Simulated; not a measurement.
# Collinear magnetic orders of FeI2

Aim: find out whether FeI2 carries moments, and which collinear order costs least.

Calculated with an electronic-structure code; PBE with U = 4.5 eV on Fe d; plane-wave spin-polarised DFT, collinear, default PAW files, self-consistent single point.

The database entry behind the starting cell has ideal inner coordinates that were not refined, so it need not match the best structure at ambient conditions.

### Step 1. The structure

The structure is trigonal, space group P-3m1 (No. 164). The conventional cell has a = 4.040 Å, b = 4.040 Å, c = 6.750 Å, α = 90.00°, β = 90.00°, γ = 120.00°. Fe has 6 I at 2.88 Å nearest. Nearest to I lie 3 Fe at 2.88 Å. Farther neighbours and most contacts between anions are not listed.

### Step 2. Start 1: ferro +

A self-consistent run from these starting moments shows which magnetic state they lead to.

All moments start parallel, the simplest order.

input.yaml

```yaml
crystal:
  lattice:
    - [4.04, 0.0, 0.0]
    - [-2.02, 3.4987426313, 0.0]
    - [0.0, 0.0, 6.75]
  atoms:
    - { symbol: Fe, position: [0.0, 0.0, 0.0], spin: 4.0 }
    - { symbol: I, position: [0.3333333333, 0.6666666667, 0.25] }
    - { symbol: I, position: [0.6666666667, 0.3333333333, 0.75] }
magnetization:
  spin_polarized: true
kpoints:
  mp_grid: { grid: [6, 6, 4] }
hamiltonian:
  xc: pbe
  hubbard: { sites: [{ species: Fe, l: d, u_eff: 4.5 }] }
scf:
  occupations: { method: fermi_dirac, width: 0.1 }
checkpoint:
  write: ground.run
  compress: false
  write_wavefunctions: false
  write_every: 100000
```

On the command line:

```bash
dft run input.yaml --threads 2 --pin off --max-ram 5120MiB --backend cpu --events-out ev --progress --plain --runs-dir out
```

Numbers of over 12 decimals in the logs are rounded to 6 here.

Output:

```text
Fe: projections on atomic orbitals take those of the free atom [Ne] 3s2 3p6 3d6 4s2, of charge +0.00 (hamiltonian.pseudopotentials.projection_atoms); the dataset's partial waves leave at most 1.1e-6 of an orbital's norm unspanned inside its sphere
I: projections on atomic orbitals take those of the free atom [Kr] 4d10 5s2 5p5, of charge +0.00 (hamiltonian.pseudopotentials.projection_atoms); the dataset's partial waves leave at most 9.4e-6 of an orbital's norm unspanned inside its sphere
Engine: dft, x86_64-unknown-linux-gnu
Pseudopotentials: kind: paw
Pseudopotential: Fe, paw, valence charge 16, recommended cutoff 420 eV (normal), Fe.paw
Pseudopotential: I, paw, valence charge 17, recommended cutoff 420 eV (normal), I.paw
Functional definition: PBE
  parameter kappa = 0.804
  parameter beta = 0.066725
  exchange = pbe_x(kappa = kappa, mu = beta*pi^2/3)
  correlation = pbe_c(beta = beta)
Crystal: 3 atoms, lattice volume = 95.411 Å³
Basis set: ecut = 420 eV, 1883 PW (Γ)
Bands: 33, of which v1, the nominal top of the filled ones, is band 25 counted from 1 (24 counted from 0)
Symmetry: 12 space group operations
Space group: P-3m1 (ITA 164), of the structure as read, at distance tolerance 4.6e-5 Å
Magnetic group: BNS 164.85 (UNI 1315), of the structure as read, at distance tolerance 4.6e-5 Å
k-points: 24 of 144
Non-local potential: Fe, projectors of the file, l = 0: 3, l = 1: 2, l = 2: 3, l = 3: 1
Non-local potential: I, projectors of the file, l = 0: 2, l = 1: 2, l = 2: 2, l = 3: 2
PAW form: soft (Blöchl's): semilocal exchange-correlation on the pseudo side does not see the compensation charge
PAW one-centre angular grid: Fe, 590 points (default); XC on 64 Gauss nodes
PAW one-centre angular grid: I, 590 points (default); XC on 64 Gauss nodes
Initial density: superposition of atomic densities (chi_scale 0.1, normalization cell, long waves kept (reshape's long-wave potential 0.11 eV rms))
Starting moments: Σ|m| = 4 μB on 1 of 3 sites
Initial wavefunctions: pseudopotential atomic-orbital guess
Functional: x = pbe(κ = 0.804, μ = 0.219515), c = pbe(β = 0.066725)
SCF iter   1: F=—  HF=-19507.481534 eV  |F-HF|=—  |Δ(HF+E_count)|=         —  Δρ=2.25e-1 (↑3.14e-2 ↓2.25e-1)  dr2=8.48e1  dr2_m=9.49e0  M=1.182 μB ∫|m|=1.284 μB  β_m=0.30  ethr=3.10e-3  ⟨swp⟩=7.4  Hψ=7160  notcnv=0
preconditioner: auto → Kerker (q_TF=auto, 2.450 Å⁻¹)  [metal: Δε(μ)=0.012 eV  Ē_g=10.128 eV  σ=0.100 eV  W_gap=0.03  n_scr=22 (ndim 8)  ℏωp=17.8 eV  f_vac=0.065  D(μ)=3.73/eV (n_scr^D=34)]
spin=Collinear: Kerker preconditioning applied to the charge; magnetization (m = ρ↑ − ρ↓) channel mixes plain (no charge-response kernel on spin).
SCF iter   2: F=—  HF=-19505.832928 eV  |F-HF|=—  |Δ(HF+E_count)|=    1.65e0  Δρ=7.87e-2 (↑4.29e-2 ↓7.87e-2)  dr2=7.93e0  dr2_m=5.59e-1  M=4.000 μB ∫|m|=4.025 μB  β_m=1.00  ethr=3.10e-3  ⟨swp⟩=3.9  Hψ=4202  notcnv=0  defer=67
SCF iter   3: F=—  HF=-19504.308397 eV  |F-HF|=—  |Δ(HF+E_count)|=    1.52e0  Δρ=2.96e-2 (↑2.41e-2 ↓2.96e-2)  dr2=1.82e0  dr2_m=8.28e-3  M=4.000 μB ∫|m|=4.040 μB  β_m=1.00  ethr=3.10e-3  ⟨swp⟩=3.4  Hψ=3765  notcnv=0  defer=32
SCF iter   4: F=—  HF=-19504.231066 eV  |F-HF|=—  |Δ(HF+E_count)|=   7.73e-2  Δρ=1.43e-2 (↑8.48e-3 ↓1.43e-2)  dr2=6.38e-1  dr2_m=2.52e-2  M=3.985 μB ∫|m|=3.999 μB  β_m=0.30  ethr=3.10e-3  ⟨swp⟩=3.1  Hψ=3620  notcnv=0  defer=55
Mixer restart at iter 4: flushing history
spin-set hold released at iteration 4 (site moments contracting): the magnetisation degrees of freedom join the quasi-Newton model from the next iteration; the mixer history was flushed
SCF iter   5: F=—  HF=-19504.305806 eV  |F-HF|=—  |Δ(HF+E_count)|=   7.47e-2  Δρ=1.16e-2 (↑3.48e-3 ↓1.16e-2)  dr2=1.92e-1  dr2_m=2.68e-2  M=3.999 μB ∫|m|=4.019 μB  β_m=0.49  ethr=1.28e-3  ⟨swp⟩=2.2  Hψ=2556  notcnv=0  defer=62
SCF iter   6: F=—  HF=-19504.537139 eV  |F-HF|=—  |Δ(HF+E_count)|=   2.31e-1  Δρ=8.45e-3 (↑2.42e-3 ↓8.45e-3)  dr2=1.11e-1  dr2_m=1.36e-2  M=3.998 μB ∫|m|=4.017 μB  β_m=0.49  ethr=3.84e-4  ⟨swp⟩=2.0  Hψ=1618  notcnv=0  defer=62
SCF iter   7: F=—  HF=-19504.719301 eV  |F-HF|=—  |Δ(HF+E_count)|=   1.82e-1  Δρ=6.97e-3 (↑1.23e-3 ↓6.97e-3)  dr2=8.92e-2  dr2_m=9.42e-3  M=3.943 μB ∫|m|=3.962 μB  β_m=0.87  ethr=2.23e-4  ⟨swp⟩=2.1  Hψ=2263  notcnv=0  defer=61
SCF iter   8: F=—  HF=-19504.789992 eV  |F-HF|=—  |Δ(HF+E_count)|=   7.07e-2  Δρ=1.61e-2 (↑2.22e-3 ↓1.61e-2)  dr2=3.89e-1  dr2_m=5.16e-2  M=3.641 μB ∫|m|=3.668 μB  β_m=0.38  ethr=1.78e-4  ⟨swp⟩=2.3  Hψ=2789  notcnv=0  defer=61  recentre
SCF iter   9: F=—  HF=-19504.751664 eV  |F-HF|=—  |Δ(HF+E_count)|=   3.83e-2  Δρ=4.63e-3 (↑1.11e-3 ↓4.63e-3)  dr2=2.02e-2  dr2_m=4.91e-3  M=3.881 μB ∫|m|=3.900 μB  β_m=0.67  ethr=1.78e-4  ⟨swp⟩=2.0  Hψ=2175  notcnv=0  defer=80
[...]
SCF 1 converged in 19 iterations: F = -19504.787390 eV  dr2 = 3.17e-8
  greatest PAW one-centre occupation: 1.005 electrons in one spin orbital (limit 2), on the Fe atom at site 0 (counted from 0), in its partial waves of l = 1
Symmetry: 4 space group operations
k-points: 47 of 144
Initial density: read from a saved state, or passed on in memory by an earlier SCF of this step, an earlier step, the calling program or the single point that the run made first
Starting moments: Σ|m| = 4 μB on 1 of 3 sites; this step starts from the density that it was given
[...]
preconditioner: auto → Resta (q_TF=auto, 2.450 Å⁻¹)  ε∞=4.1  [insulator: Δε(μ)=2.207 eV  Ē_g=10.170 eV  σ=0.100 eV  W_gap=1.00  n_scr=22 (ndim 8)  ℏωp=17.8 eV  f_vac=0.080  D(μ)=0.00/eV (n_scr^D=0)  ε∞_Penn≈4.1]
spin=Collinear: Resta preconditioning applied to the charge; magnetization (m = ρ↑ − ρ↓) channel mixes plain (no charge-response kernel on spin).
[...]
SCF 2 converged in 10 iterations: F = -19505.547050 eV  dr2 = 2.71e-8
  greatest PAW one-centre occupation: 1.004 electrons in one spin orbital (limit 2), on the Fe atom at site 0 (counted from 0), in its partial waves of l = 1
[...]
preconditioner: auto → Resta (q_TF=auto, 2.450 Å⁻¹)  ε∞=4.1  [insulator: Δε(μ)=2.139 eV  Ē_g=10.178 eV  σ=0.100 eV  W_gap=1.00  n_scr=22 (ndim 8)  ℏωp=17.8 eV  f_vac=0.080  D(μ)=0.00/eV (n_scr^D=0)  ε∞_Penn≈4.1]
spin=Collinear: Resta preconditioning applied to the charge; magnetization (m = ρ↑ − ρ↓) channel mixes plain (no charge-response kernel on spin).
[...]
SCF iter   6: F=-19505.548747 eV  HF=-19505.548747 eV  |F-HF|=1.03e-8  |Δ(HF+E_count)|=  2.18e-11  Δρ=5.70e-6 (↑5.70e-6 ↓2.28e-6)  dr2=2.24e-8  dr2_m=6.23e-9  M=4.000 μB ∫|m|=4.009 μB  ethr=4.49e-11  ⟨swp⟩=1.3  Hψ=11338  notcnv=0
SCF 3 converged in 6 iterations: F = -19505.548747 eV  dr2 = 2.24e-8
iter 1 solved again at ethr=6.00e-7 eV; its pass at ethr=3.10e-3 eV (dr2=3.00e-4 eV) is discarded
SCF iter   1: F=—  HF=-19505.548746 eV  |F-HF|=—  |Δ(HF+E_count)|=         —  Δρ=5.81e-6 (↑5.81e-6 ↓2.27e-6)  dr2=2.21e-8  dr2_m=6.45e-9  M=4.000 μB ∫|m|=4.009 μB  β_m=0.30  ethr=6.00e-7  ⟨swp⟩=3.3  Hψ=21764  notcnv=0
eigensolver tolerance schedule: the retry pair's looser diagonalisation over-reported the residual by 13571.36 of it (diagonalisation noise at an unbounded share of the residual, at the tolerance the schedule requests for it); recorded, not acted on — ethr = c·dr2/N_el stays at c = 1.0e-1
preconditioner: auto → Resta (q_TF=auto, 2.450 Å⁻¹)  ε∞=4.0  [insulator: Δε(μ)=1.732 eV  Ē_g=10.220 eV  σ=0.100 eV  W_gap=1.00  n_scr=22 (ndim 8)  ℏωp=17.8 eV  f_vac=0.081  D(μ)=0.00/eV (n_scr^D=0)  ε∞_Penn≈4.0]
spin=Collinear: Resta preconditioning applied to the charge; magnetization (m = ρ↑ − ρ↓) channel mixes plain (no charge-response kernel on spin).
SCF iter   2: F=—  HF=-19505.548747 eV  |F-HF|=—  |Δ(HF+E_count)|=   6.68e-7  Δρ=3.87e-6 (↑3.87e-6 ↓1.76e-6)  dr2=7.65e-9  dr2_m=4.12e-9  M=4.000 μB ∫|m|=4.009 μB  β_m=0.57  ethr=4.42e-11  ⟨swp⟩=7.8  Hψ=12531  notcnv=0
SCF iter   3: F=-19505.548747 eV  HF=-19505.548747 eV  |F-HF|=3.14e-9  |Δ(HF+E_count)|=   7.24e-9  Δρ=1.89e-6 (↑1.09e-6 ↓1.89e-6)  dr2=1.27e-9  dr2_m=1.33e-9  M=4.000 μB ∫|m|=4.009 μB  ethr=1.53e-11  ⟨swp⟩=1.0  Hψ=8980  notcnv=0
SCF 4 converged in 3 iterations: F = -19505.548747 eV  dr2 = 1.27e-9
Symmetry: 2 space group operations
k-points: 76 of 144
Initial wavefunctions: those read from a saved state, or passed on in memory by an earlier step or the calling program
iter 1 solved again at ethr=2.53e-12 eV; its pass at ethr=2.00e-6 eV (dr2=1.27e-9 eV) is discarded
SCF iter   1: F=—  HF=-19505.548747 eV  |F-HF|=—  |Δ(HF+E_count)|=         —  Δρ=1.89e-6 (↑1.09e-6 ↓1.89e-6)  dr2=1.27e-9  dr2_m=1.33e-9  M=4.000 μB ∫|m|=4.009 μB  ethr=2.53e-12  ⟨swp⟩=1.0  Hψ=25452  notcnv=0
spin=Collinear: Resta preconditioning applied to the charge; magnetization (m = ρ↑ − ρ↓) channel mixes plain (no charge-response kernel on spin).
SCF iter   2: F=—  HF=-19505.548746 eV  |F-HF|=—  |Δ(HF+E_count)|=   5.13e-7  Δρ=2.49e-5 (↑1.95e-5 ↓2.49e-5)  dr2=1.24e-6  dr2_m=2.87e-8  M=4.000 μB ∫|m|=4.009 μB  ethr=2.00e-6  ⟨swp⟩=1.0  Hψ=18217  notcnv=0
SCF iter   3: F=—  HF=-19505.548747 eV  |F-HF|=—  |Δ(HF+E_count)|=   5.25e-7  Δρ=5.19e-6 (↑5.19e-6 ↓3.51e-6)  dr2=5.85e-8  dr2_m=4.28e-9  M=4.000 μB ∫|m|=4.009 μB  ethr=2.00e-10  ⟨swp⟩=2.4  Hψ=17174  notcnv=0
SCF iter   4: F=-19505.548747 eV  HF=-19505.548747 eV  |F-HF|=1.49e-9  |Δ(HF+E_count)|=  9.24e-10  Δρ=9.00e-7 (↑9.00e-7 ↓7.15e-7)  dr2=1.23e-9  dr2_m=4.29e-11  M=4.000 μB ∫|m|=4.009 μB  ethr=1.67e-10  ⟨swp⟩=1.0  Hψ=13555  notcnv=0
an SCF along what the orbitals of the run's state read of its open shells (or to have them read: on a GPU, or by another smearing), with 10 of the crystal's symmetry operations given up (76 k-points in place of 24), reached no lower state that the run goes on to. This is no proof of a minimum
SCF converged after 3 iterations
Stability not told: the lowest value that the SCF's own minimisation read on its close, 1.3e-1 (residual 7.3e-4), is positive but too near zero to vouch for directions that it does not look along: no lower mode is shown, and none is ruled out
Magnetization: 4.0000 μB (27.0000 up, 23.0000 down)
Absolute magnetization: 4.0091 μB (∫|ρ↑−ρ↓|, with the PAW one-centre terms)
Spin contamination: 0.0095 ħ² per cell (⟨S²⟩ above its minimum at these occupations)
Per-site moments (μB) at R_I (Å): [(3.660965, 1.187555), (0.077699, 1.187555), (0.077699, 1.187555)]
Free energy (F): -19505.548747 eV
Harris-Foulkes:  -19505.548747 eV  (|F-HF|=3.14e-9)
Internal energy: -19505.548714 eV  (E = F + TS)
E sigma→0 (E₀):  -19505.548730 eV
Entropy (-TS):   -0.000033 eV (-0.011 meV/atom)
Fermi energy:    7.886355 eV
--- Per-component energies (eV) ---
  E_band       = -1134.733188
  E_kinetic    = 715.515610
  E_local      = -7335.387368  (includes V_loc(G=0)·N_el)
  E_nonlocal   = 50.129342
  E_hartree    = 3495.448983
  E_xc         = -369.143531
  E_vxc        = -402.400165  (∫ρ·V_xc dr)
  E_hubbard    = 0.684378  (on-site DFT+U / exact-exchange correction)
  E_vhub       = -12.825464  (the Hubbard potential's part of the band-sum identity)
  E_paw        = -11004.795042  (= ΣΔE_a)
  E_vpaw       = -1140.662248  (= ΣTr[D̂ρ^β])
  E_aug_tail   = 0.000850  (compensation charges beyond the density's cutoff)
  E_ewald      = -5058.001936
  E_smearing   = -0.000033  (= −TS)
  E_closure    = -0.000000  (closes the sum)
  Σ components = -19505.548747   (vs F -19505.548747, Δ=0.00e0)
--- Band table (eV; the first three rows and the last of 94) ---
  k-point 0 ↑: bands = [... 21 lower, 2.8330, 6.5266, 6.5804, 6.6220, 6.8138, 6.8614, 10.1815, 11.4608, ... 4 higher]
  k-point 1 ↑: bands = [... 21 lower, 3.1747, 5.7448, 6.4947, 6.5312, 6.9114, 6.9600, 10.8426, 11.5304, ... 4 higher]
  k-point 2 ↑: bands = [... 21 lower, 3.8209, 4.7671, 6.4378, 6.4736, 6.9804, 7.0304, 11.4637, 11.5600, ... 4 higher]
  k-point 46 ↓: bands = [... 21 lower, 5.5129, 5.6596, 8.7961, 9.3421, 9.6027, 10.5508, 10.6153, 11.8323, ... 4 higher]
Occupation matrices written to <dir>
```

Wall time 87 s (2 threads of Intel Xeon 6975P-C (Granite Rapids), shared host); peak memory 1.3 GiB; 2.8 min of CPU time.

The column dr2 measures how far the density is from self-consistency, as an energy; F and HF (Harris–Foulkes) agree once it is small.

Site moment by atom:

| atom | site moment (μB) |
| --- | --- |
| Fe1 | 3.66 |
| I2 | 0.08 |
| I3 | 0.08 |

The run ends ferromagnetic, with moments up to 3.66 μB.

(Part 1 of 2 ends here.)

[Logs and program files are shortened in this print: banners, set-up blocks, solver, clock and traceback lines can be left out without a mark of their own.]

[Logs are printed without paths, hosts, clocks, repeated set-up lines and the standing remarks that a program may print on its own settings, such as how far it seeks lower states.]

[Hosts, paths, dates, database ids (printed as entryN), source tags and the programs' standing remarks are cut or masked in the printed files.]

[Where a cell is said to come from a database of computed structures, the database is the Materials Project.]
